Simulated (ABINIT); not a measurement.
# FeS2 (Marcasite): G0W0 with ABINIT, start to end, part 2 of 3

How does a plane-wave GW calculation on FeS2 (Marcasite) run from the first input to the gap?

ABINIT 10.8.3; PBE and many-body steps on it, plane waves. Known limits of the many-body steps: not at the basis limit; no spin polarisation; d states lean on the start; coarse k mesh.

So far. Step 2 (Ground state): The gap is indirect, with the least direct gap 0.29 eV higher.

The database entry behind the starting cell differs from later determinations by our own check (an axis about 0.6 % short against later determinations), so it need not match the best structure at ambient conditions.

**3. Bands along the symmetry lines**

Level of this step: DFT, PBE, plane waves, norm-conserving pseudopotentials (ABINIT).

Levels along a band path, at the cheap level, show where the edges lie and whether the meshes to come will hold them.

Contents of run.abi:

```
acell 3*1.0 Angstrom
rprim 
  4.440000000000 0.000000000000 0.000000000000
  0.000000000000 5.390000000000 0.000000000000
  0.000000000000 0.000000000000 3.370000000000
ntypat 2
znucl 26 16
natom 6
typat 1 1 2 2 2 2
xred 
  0.000000000000 0.000000000000 0.000000000000
  0.500000000000 0.500000000000 0.500000000000
  0.203000000000 0.375000000000 0.000000000000
  0.297000000000 0.875000000000 0.500000000000
  0.797000000000 0.625000000000 0.000000000000
  0.703000000000 0.125000000000 0.500000000000
pp_dirpath "pseudos"
pseudos "Fe.upf, S.upf"
ecut 41
iscf -2
irdden 1
kptopt 0
nkpt 100
kpt 
  0.00000000 0.00000000 0.00000000
  0.06250000 0.00000000 0.00000000
  0.12500000 0.00000000 0.00000000
  0.18750000 0.00000000 0.00000000
  0.25000000 0.00000000 0.00000000
  0.31250000 0.00000000 0.00000000
  0.37500000 0.00000000 0.00000000
  0.43750000 0.00000000 0.00000000
  0.50000000 0.00000000 0.00000000
  0.50000000 0.06250000 0.00000000
  0.50000000 0.12500000 0.00000000
  0.50000000 0.18750000 0.00000000
  0.50000000 0.25000000 0.00000000
  0.50000000 0.31250000 0.00000000
  0.50000000 0.37500000 0.00000000
  0.50000000 0.43750000 0.00000000
  0.50000000 0.50000000 0.00000000
  0.43750000 0.50000000 0.00000000
  0.37500000 0.50000000 0.00000000
  0.31250000 0.50000000 0.00000000
  0.25000000 0.50000000 0.00000000
  0.18750000 0.50000000 0.00000000
  0.12500000 0.50000000 0.00000000
  0.06250000 0.50000000 0.00000000
  0.00000000 0.50000000 0.00000000
  0.00000000 0.43750000 0.00000000
  0.00000000 0.37500000 0.00000000
  0.00000000 0.31250000 0.00000000
  0.00000000 0.25000000 0.00000000
  0.00000000 0.18750000 0.00000000
  0.00000000 0.12500000 0.00000000
  0.00000000 0.06250000 0.00000000
  0.00000000 0.00000000 0.00000000
  0.00000000 0.00000000 0.06250000
  0.00000000 0.00000000 0.12500000
  0.00000000 0.00000000 0.18750000
  0.00000000 0.00000000 0.25000000
  0.00000000 0.00000000 0.31250000
  0.00000000 0.00000000 0.37500000
  0.00000000 0.00000000 0.43750000
  0.00000000 0.00000000 0.50000000
  0.06250000 0.00000000 0.50000000
  0.12500000 0.00000000 0.50000000
  0.18750000 0.00000000 0.50000000
  0.25000000 0.00000000 0.50000000
  0.31250000 0.00000000 0.50000000
  0.37500000 0.00000000 0.50000000
  0.43750000 0.00000000 0.50000000
  0.50000000 0.00000000 0.50000000
  0.50000000 0.06250000 0.50000000
  0.50000000 0.12500000 0.50000000
  0.50000000 0.18750000 0.50000000
  0.50000000 0.25000000 0.50000000
  0.50000000 0.31250000 0.50000000
  0.50000000 0.37500000 0.50000000
  0.50000000 0.43750000 0.50000000
  0.50000000 0.50000000 0.50000000
  0.43750000 0.50000000 0.50000000
  0.37500000 0.50000000 0.50000000
  0.31250000 0.50000000 0.50000000
  0.25000000 0.50000000 0.50000000
  0.18750000 0.50000000 0.50000000
  0.12500000 0.50000000 0.50000000
  0.06250000 0.50000000 0.50000000
  0.00000000 0.50000000 0.50000000
  0.00000000 0.43750000 0.50000000
  0.00000000 0.37500000 0.50000000
  0.00000000 0.31250000 0.50000000
  0.00000000 0.25000000 0.50000000
  0.00000000 0.18750000 0.50000000
  0.00000000 0.12500000 0.50000000
  0.00000000 0.06250000 0.50000000
  0.00000000 0.00000000 0.50000000
  0.50000000 0.00000000 0.00000000
  0.50000000 0.00000000 0.06250000
  0.50000000 0.00000000 0.12500000
  0.50000000 0.00000000 0.18750000
  0.50000000 0.00000000 0.25000000
  0.50000000 0.00000000 0.31250000
  0.50000000 0.00000000 0.37500000
  0.50000000 0.00000000 0.43750000
  0.50000000 0.00000000 0.50000000
  0.00000000 0.50000000 0.00000000
  0.00000000 0.50000000 0.06250000
  0.00000000 0.50000000 0.12500000
  0.00000000 0.50000000 0.18750000
  0.00000000 0.50000000 0.25000000
  0.00000000 0.50000000 0.31250000
  0.00000000 0.50000000 0.37500000
  0.00000000 0.50000000 0.43750000
  0.00000000 0.50000000 0.50000000
  0.50000000 0.50000000 0.00000000
  0.50000000 0.50000000 0.06250000
  0.50000000 0.50000000 0.12500000
  0.50000000 0.50000000 0.18750000
  0.50000000 0.50000000 0.25000000
  0.50000000 0.50000000 0.31250000
  0.50000000 0.50000000 0.37500000
  0.50000000 0.50000000 0.43750000
  0.50000000 0.50000000 0.50000000
istwfk *1
nband 35
nbdbuf 2
tolwfr 1e-08
nstep 40
prtwf 0
prtvol 0
indata_prefix "in"
outdata_prefix "out"
tmpdata_prefix "tmp"
```

Launch:

```sh
$ OMP_NUM_THREADS=1 mpirun -n 4 abinit run.abi > log
```

Numbers of over 12 decimals in the logs are rounded to 6 here.

The log of the run:

```text
.Version 10.8.3 of ABINIT. v10.8.2 released Aug 2026.

 Symmetries : space group Pn n m (# 58); Bravais oP (primitive ortho.)
[... echo of the input left out ...]
== DATASET  1 ==================================================================
-   mpi_nproc: 4, omp_nthreads: 1 (-1 if OMP is not activated)

--- !DatasetInfo
iteration_state: {dtset: 1, }
dimensions: {natom: 6, nkpt: 100, mband: 35, nsppol: 1, nspinor: 1, nspden: 1, mpw: 6856, }
cutoff_energies: {ecut:  41.0, pawecutdg:  -1.0, }
electrons: {nelect:   5.60000000E+01, charge:   0.00000000E+00, occopt:   1.00000000E+00, tsmear:   1.00000000E-02, }

 Real(R)+Recip(G) space primitive vectors, cartesian coordinates (Bohr,Bohr^-1):
 R(1)=  8.3903840  0.0000000  0.0000000  G(1)=  0.1191841  0.0000000  0.0000000
 R(2)=  0.0000000 10.1856238  0.0000000  G(2)=  0.0000000  0.0981776  0.0000000
 R(3)=  0.0000000  0.0000000  6.3683770  G(3)=  0.0000000  0.0000000  0.1570259
 Unit cell volume ucvol=  5.4424975E+02 bohr^3
 Angles (23,13,12)=  9.00000000E+01  9.00000000E+01  9.00000000E+01 degrees

 getcut: wavevector=  0.0000  0.0000  0.0000  ngfft=  50  60  40
         ecut(hartree)=     41.000   => boxcut(ratio)=   2.04365

--- Pseudopotential description ------------------------------------------------
- Fe Generated using ONCVPSP code by D. R. Hamann
- 26.00000  16.00000  171031                  znucl, zion, pspdat
12 -101130 2 -1 1426                          pspcod,pspxc,lmax,lloc,mmax
     nproj     2     2     2
  pspatm : epsatm=   15.00261711
         --- l  ekb(1:nproj) -->
             0   10.165788    1.464615
             1    1.604130   -0.486925
             2   -5.507915   -2.033348
 pspatm: atomic psp has been read  and splines computed

- S Generated using ONCVPSP code by D. R. Hamann
- 16.00000   6.00000  171031                  znucl, zion, pspdat
12 -101130 2 -1 1146                          pspcod,pspxc,lmax,lloc,mmax
     nproj     2     2     2
  pspatm : epsatm=    9.01821529
         --- l  ekb(1:nproj) -->
[...]
pspatm: atomic psp has been read  and splines computed

--------------------------------------------------------------------------------

================================================================================
 prteigrs : about to open file out_EIG
 Non-SCF case, kpt    1 (  0.00000  0.00000  0.00000), residuals and eigenvalues=
  7.98E-09  3.75E-09  2.67E-09  7.83E-09  2.52E-09  8.96E-09  7.31E-09  3.20E-09
  8.49E-09  3.34E-09  2.50E-09  7.34E-09  4.08E-09  4.47E-09  8.08E-09  3.84E-09
  5.58E-09  5.62E-09  4.11E-09  5.24E-09  4.31E-09  6.57E-09  4.96E-09  8.32E-09
[...]
-2.8374E+00 -2.8374E+00 -1.5950E+00 -1.5950E+00 -1.5903E+00 -1.5903E+00
 -1.5883E+00 -1.5883E+00 -2.7209E-01 -1.8360E-01 -1.1624E-01 -8.9352E-02
  6.3888E-02  1.1810E-01  1.4144E-01  1.6278E-01  1.9123E-01  1.9608E-01
[...]
4.2493E-01  4.2493E-01  4.3558E-01  4.3558E-01  5.9189E-01
 Non-SCF case, kpt  100 (  0.50000  0.50000  0.50000), residuals and eigenvalues=
[...]
2.1507E-01  2.1507E-01  2.4644E-01  2.4644E-01  2.9313E-01  2.9313E-01
  3.2379E-01  3.2379E-01  3.3485E-01  3.3485E-01  4.0451E-01  4.0451E-01
  4.2331E-01  4.2331E-01  4.3792E-01  4.3792E-01  5.8815E-01

--- !ResultsGS
iteration_state: {dtset: 1, }
comment   : Summary of ground state results
lattice_vectors:
- [  8.3903840,   0.0000000,   0.0000000, ]
- [  0.0000000,  10.1856238,   0.0000000, ]
- [  0.0000000,   0.0000000,   6.3683770, ]
lattice_lengths: [   8.39038,   10.18562,    6.36838, ]
lattice_angles: [ 90.000,  90.000,  90.000, ] # degrees, (23, 13, 12)
lattice_volume:   5.4424975E+02
convergence: {deltae:  0.000E+00, res2:  0.000E+00, residm:  9.991E-09, diffor:  0.000E+00, }
etotal    :  -2.94930504E+02
entropy   :   0.00000000E+00
fermie    :   3.46445869E-01
cartesian_stress_tensor: null
pressure_GPa: null
xred      :
- [  0.0000E+00,   0.0000E+00,   0.0000E+00, Fe]
- [  5.0000E-01,   5.0000E-01,   5.0000E-01, Fe]
- [  2.0300E-01,   3.7500E-01,   0.0000E+00,  S]
- [  2.9700E-01,   8.7500E-01,   5.0000E-01,  S]
- [  7.9700E-01,   6.2500E-01,   0.0000E+00,  S]
- [  7.0300E-01,   1.2500E-01,   5.0000E-01,  S]
cartesian_forces: null
force_length_stats: {min: null, max: null, mean: null, }

 Integrated electronic density in atomic spheres:
 ------------------------------------------------
 Atom  Sphere_radius  Integrated_density
[...]
================================================================================

 ----iterations are completed or convergence reached----

 Mean square residual over all n,k,spin=   53.046E-10; max=  99.909E-10
 reduced coordinates (array xred) for    6 atoms
[...]
cartesian coordinates (angstrom) at end:
    1      0.000000     0.000000     0.000000
    2      2.220000     2.695000     1.685000
    3      0.901320     2.021250     0.000000
    4      1.318680     4.716250     1.685000
    5      3.538680     3.368750     0.000000
    6      3.121320     0.673750     1.685000
 length scales=  1.889726125908  1.889726125908  1.889726125908 bohr
              =  1.000000000000  1.000000000000  1.000000000000 angstroms
 prteigrs : about to open file out_EIG
 Eigenvalues (hartree) for nkpt= 100  k points:
 kpt#   1, nband= 35, wtk=  1.00000, kpt=  0.0000  0.0000  0.0000 (reduced coord)
[...]
kpt#   2, nband= 35, wtk=  1.00000, kpt=  0.0625  0.0000  0.0000 (reduced coord)
[...]
kpt#   3, nband= 35, wtk=  1.00000, kpt=  0.1250  0.0000  0.0000 (reduced coord)
[...]
kpt#  99, nband= 35, wtk=  1.00000, kpt=  0.5000  0.5000  0.4375 (reduced coord)
[...]
0.43558    0.43558    0.59189
 kpt# 100, nband= 35, wtk=  1.00000, kpt=  0.5000  0.5000  0.5000 (reduced coord)
[...]
0.20577    0.20577    0.21507    0.21507    0.24644    0.24644    0.29313    0.29313
   0.32379    0.32379    0.33485    0.33485    0.40451    0.40451    0.42331    0.42331
   0.43792    0.43792    0.58815

== END DATASET(S) ==============================================================
================================================================================

 -outvars: echo values of variables after computation  --------
            nband          35
             nkpt         100
          spgroup          58
 [... the other variables as echoed above ...]

 Calculation completed.
```

It took 2.8 min on 4 MPI ranks of Arm Neoverse V1, shared host; peak memory 0.64 GiB.

Numbers from this step:

| Property | Result |
| --- | --- |
| gap | 0.7870 eV |
| k of the valence top | 0.4375, 0, 0 |
| k of the conduction bottom | 0, 0.5, 0.5 |
| least direct gap | 1.118 eV |

The gap is 0.787 eV, −0.050 eV from the run before at this level.

The electronic bands at the labelled points (eV, zero at the top of the highest filled band):

| point | band 25 | band 26 | band 27 | band 28 | band 29 | band 30 | band 31 | band 32 |
| --- | --- | --- | --- | --- | --- | --- | --- | --- |
| Γ | -1.02 | -0.84 | -0.80 | -0.55 | 1.11 | 1.37 | 2.63 | 3.03 |
| halfway | -0.90 | -0.79 | -0.79 | -0.37 | 1.55 | 1.65 | 1.96 | 2.18 |
| X | -0.73 | -0.73 | -0.14 | -0.14 | 1.73 | 1.73 | 1.81 | 1.81 |
| halfway | -0.87 | -0.87 | -0.48 | -0.48 | 1.70 | 1.70 | 1.84 | 1.84 |
| S | -1.20 | -1.20 | -0.97 | -0.97 | 1.33 | 1.33 | 1.92 | 1.92 |
| halfway | -0.89 | -0.89 | -0.51 | -0.51 | 1.40 | 1.40 | 2.34 | 2.34 |
| Y | -0.89 | -0.89 | -0.36 | -0.36 | 1.08 | 1.08 | 2.39 | 2.39 |
| halfway | -1.01 | -0.78 | -0.64 | -0.54 | 1.04 | 1.21 | 2.59 | 2.75 |
| Γ | -1.02 | -0.84 | -0.80 | -0.55 | 1.11 | 1.37 | 2.63 | 3.03 |
| halfway | -1.04 | -1.00 | -0.19 | -0.07 | 1.53 | 1.57 | 1.60 | 2.42 |
| Z | -0.96 | -0.96 | -0.41 | -0.41 | 1.42 | 1.42 | 1.63 | 1.63 |
| halfway | -0.89 | -0.89 | -0.37 | -0.37 | 1.25 | 1.25 | 1.74 | 1.74 |
| U | -0.83 | -0.83 | -0.35 | -0.35 | 1.46 | 1.46 | 1.82 | 1.82 |
| halfway | -0.95 | -0.95 | -0.35 | -0.35 | 1.51 | 1.51 | 1.73 | 1.73 |
| R | -0.67 | -0.67 | -0.37 | -0.37 | 1.53 | 1.53 | 2.04 | 2.04 |
| halfway | -1.14 | -1.14 | -0.38 | -0.38 | 1.15 | 1.15 | 2.21 | 2.21 |
| T | -1.51 | -1.51 | -0.38 | -0.38 | 0.79 | 0.79 | 2.17 | 2.17 |
| halfway | -1.05 | -1.05 | -0.40 | -0.40 | 1.04 | 1.04 | 2.01 | 2.01 |
| Z | -0.96 | -0.96 | -0.41 | -0.41 | 1.42 | 1.42 | 1.63 | 1.63 |
| jump to X | -0.73 | -0.73 | -0.14 | -0.14 | 1.73 | 1.73 | 1.81 | 1.81 |
| halfway | -0.94 | -0.94 | -0.27 | -0.27 | 1.01 | 1.01 | 2.14 | 2.14 |
| U | -0.83 | -0.83 | -0.35 | -0.35 | 1.46 | 1.46 | 1.82 | 1.82 |
| jump to Y | -0.89 | -0.89 | -0.36 | -0.36 | 1.08 | 1.08 | 2.39 | 2.39 |
| halfway | -0.99 | -0.99 | -0.05 | -0.05 | 1.30 | 1.30 | 1.89 | 1.89 |
| T | -1.51 | -1.51 | -0.38 | -0.38 | 0.79 | 0.79 | 2.17 | 2.17 |
| jump to S | -1.20 | -1.20 | -0.97 | -0.97 | 1.33 | 1.33 | 1.92 | 1.92 |

**4. Empty states on the mesh, 4×2×4 mesh, 93 bands**

The sums over transitions need many empty states on a uniform mesh; this step solves for them.

Contents of run.abi:

```
acell 3*1.0 Angstrom
rprim 
  4.440000000000 0.000000000000 0.000000000000
  0.000000000000 5.390000000000 0.000000000000
  0.000000000000 0.000000000000 3.370000000000
ntypat 2
znucl 26 16
natom 6
typat 1 1 2 2 2 2
xred 
  0.000000000000 0.000000000000 0.000000000000
  0.500000000000 0.500000000000 0.500000000000
  0.203000000000 0.375000000000 0.000000000000
  0.297000000000 0.875000000000 0.500000000000
  0.797000000000 0.625000000000 0.000000000000
  0.703000000000 0.125000000000 0.500000000000
pp_dirpath "pseudos"
pseudos "Fe.upf, S.upf"
ecut 41
ngkpt 4 2 4
nshiftk 1
shiftk 0 0 0
kptopt 1
chksymbreak 0
iscf -2
irdden 1
istwfk *1
nband 93
nbdbuf 8
tolwfr 1e-09
nstep 60
prtvol 0
indata_prefix "in"
outdata_prefix "out"
tmpdata_prefix "tmp"
```

The log of the run:

```text
.Version 10.8.3 of ABINIT. v10.8.2 released Aug 2026.

 Symmetries : space group Pn n m (# 58); Bravais oP (primitive ortho.)
[... echo of the input left out ...]
== DATASET  1 ==================================================================
-   mpi_nproc: 4, omp_nthreads: 1 (-1 if OMP is not activated)

--- !DatasetInfo
iteration_state: {dtset: 1, }
dimensions: {natom: 6, nkpt: 18, mband: 93, nsppol: 1, nspinor: 1, nspden: 1, mpw: 6852, }
cutoff_energies: {ecut:  41.0, pawecutdg:  -1.0, }
electrons: {nelect:   5.60000000E+01, charge:   0.00000000E+00, occopt:   1.00000000E+00, tsmear:   1.00000000E-02, }

 Real(R)+Recip(G) space primitive vectors, cartesian coordinates (Bohr,Bohr^-1):
 R(1)=  8.3903840  0.0000000  0.0000000  G(1)=  0.1191841  0.0000000  0.0000000
 R(2)=  0.0000000 10.1856238  0.0000000  G(2)=  0.0000000  0.0981776  0.0000000
 R(3)=  0.0000000  0.0000000  6.3683770  G(3)=  0.0000000  0.0000000  0.1570259
 Unit cell volume ucvol=  5.4424975E+02 bohr^3
 Angles (23,13,12)=  9.00000000E+01  9.00000000E+01  9.00000000E+01 degrees

 getcut: wavevector=  0.0000  0.0000  0.0000  ngfft=  50  60  40
         ecut(hartree)=     41.000   => boxcut(ratio)=   2.04365

--- Pseudopotential description ------------------------------------------------
- Fe Generated using ONCVPSP code by D. R. Hamann
- 26.00000  16.00000  171031                  znucl, zion, pspdat
12 -101130 2 -1 1426                          pspcod,pspxc,lmax,lloc,mmax
     nproj     2     2     2
  pspatm : epsatm=   15.00261711
         --- l  ekb(1:nproj) -->
             0   10.165788    1.464615
             1    1.604130   -0.486925
             2   -5.507915   -2.033348
 pspatm: atomic psp has been read  and splines computed

- S Generated using ONCVPSP code by D. R. Hamann
- 16.00000   6.00000  171031                  znucl, zion, pspdat
12 -101130 2 -1 1146                          pspcod,pspxc,lmax,lloc,mmax
     nproj     2     2     2
  pspatm : epsatm=    9.01821529
         --- l  ekb(1:nproj) -->
[...]
pspatm: atomic psp has been read  and splines computed

--------------------------------------------------------------------------------

================================================================================
 prteigrs : about to open file out_EIG
 Non-SCF case, kpt    1 (  0.00000  0.00000  0.00000), residuals and eigenvalues=
  7.76E-10  9.03E-10  1.43E-10  1.68E-10  1.57E-10  3.05E-10  3.58E-10  2.36E-10
  3.17E-10  5.88E-10  2.72E-10  2.57E-10  5.91E-10  7.76E-10  9.65E-10  3.09E-10
  1.96E-10  4.16E-10  9.73E-10  1.83E-10  4.23E-10  5.09E-10  6.69E-10  1.50E-10
[...]
1.88E-05  2.33E-05  4.36E-05  3.56E-04  1.18E-03
 -2.8374E+00 -2.8374E+00 -1.5950E+00 -1.5950E+00 -1.5903E+00 -1.5903E+00
 -1.5883E+00 -1.5883E+00 -2.7209E-01 -1.8360E-01 -1.1624E-01 -8.9352E-02
  6.3888E-02  1.1810E-01  1.4144E-01  1.6278E-01  1.9123E-01  1.9608E-01
[...]
1.5132E+00  1.5610E+00  1.5649E+00  1.5870E+00  1.6127E+00  1.6205E+00
  1.6212E+00  1.6301E+00  1.6895E+00  1.7230E+00  1.7387E+00  1.7456E+00
[...]
prteigrs : prtvol=0 or 1, do not print more k-points.

--- !ResultsGS
iteration_state: {dtset: 1, }
comment   : Summary of ground state results
lattice_vectors:
- [  8.3903840,   0.0000000,   0.0000000, ]
- [  0.0000000,  10.1856238,   0.0000000, ]
- [  0.0000000,   0.0000000,   6.3683770, ]
lattice_lengths: [   8.39038,   10.18562,    6.36838, ]
lattice_angles: [ 90.000,  90.000,  90.000, ] # degrees, (23, 13, 12)
lattice_volume:   5.4424975E+02
convergence: {deltae:  0.000E+00, res2:  0.000E+00, residm:  9.983E-10, diffor:  0.000E+00, }
etotal    :  -2.94930504E+02
entropy   :   0.00000000E+00
fermie    :   3.46445869E-01
cartesian_stress_tensor: null
pressure_GPa: null
xred      :
- [  0.0000E+00,   0.0000E+00,   0.0000E+00, Fe]
- [  5.0000E-01,   5.0000E-01,   5.0000E-01, Fe]
- [  2.0300E-01,   3.7500E-01,   0.0000E+00,  S]
- [  2.9700E-01,   8.7500E-01,   5.0000E-01,  S]
- [  7.9700E-01,   6.2500E-01,   0.0000E+00,  S]
- [  7.0300E-01,   1.2500E-01,   5.0000E-01,  S]
cartesian_forces: null
force_length_stats: {min: null, max: null, mean: null, }

 Integrated electronic density in atomic spheres:
 ------------------------------------------------
 Atom  Sphere_radius  Integrated_density
[...]
================================================================================

 ----iterations are completed or convergence reached----

 Mean square residual over all n,k,spin=   44.756E-11; max=  99.832E-11
 reduced coordinates (array xred) for    6 atoms
[...]
0.797000000000      0.625000000000      0.000000000000
       0.703000000000      0.125000000000      0.500000000000

 cartesian coordinates (angstrom) at end:
    1      0.000000     0.000000     0.000000
    2      2.220000     2.695000     1.685000
    3      0.901320     2.021250     0.000000
    4      1.318680     4.716250     1.685000
    5      3.538680     3.368750     0.000000
    6      3.121320     0.673750     1.685000
 length scales=  1.889726125908  1.889726125908  1.889726125908 bohr
              =  1.000000000000  1.000000000000  1.000000000000 angstroms
 prteigrs : about to open file out_EIG
 Eigenvalues (hartree) for nkpt=  18  k points:
 kpt#   1, nband= 93, wtk=  0.03125, kpt=  0.0000  0.0000  0.0000 (reduced coord)
[...]
1.43704    1.45039    1.49022    1.49868    1.50419    1.50894    1.51319    1.56102
   1.56488    1.58697    1.61271    1.62052    1.62120    1.63010    1.68953    1.72302
   1.73869    1.74558    1.75060    1.77787    1.80008
 prteigrs : prtvol=0 or 1, do not print more k-points.

== END DATASET(S) ==============================================================
================================================================================

 -outvars: echo values of variables after computation  --------
            nband          93
             nkpt          18
          spgroup          58
 [... the other variables as echoed above ...]

 Calculation completed.
```

Run time: 92 s. Hardware: 4 MPI ranks; peak memory 0.48 GiB.

Numbers from this step:

- gap: 0.8286 eV
- k of the valence top: 0.25, 0, 0.25
- k of the conduction bottom: 0, 0.5, 0.5
- least direct gap: 1.171 eV
- k points computed: 18
- lowest point of the top converged band, above the valence top: 32.77 eV

On this mesh the gap is 0.829 eV.

(Continued in part 3 of 3.)

[Paths, hosts, dates, memory and timing lines, banners, echoed tables and standing remarks are left out of the program output.]

[Logs are printed without paths, hosts, clocks, repeated set-up lines and the standing remarks that a program may print on its own settings, such as how far it seeks lower states.]

[Runs of the session that timed out or met a known fault of the program may be left out.]

[Hosts, paths, dates, database ids (printed as entryN), source tags and the programs' standing remarks are cut or masked in the printed files.]

[G0W0 gaps are taken among the corrected bands and points alone; a level outside them can change the order at an edge.]

[Where the unnamed code stands beside ABINIT at settings called matched, ABINIT's density can come from a denser mesh and the files from another edition; pairs whose starting gaps differed by over 0.03 eV were left out, so agreement reads better than it is.]
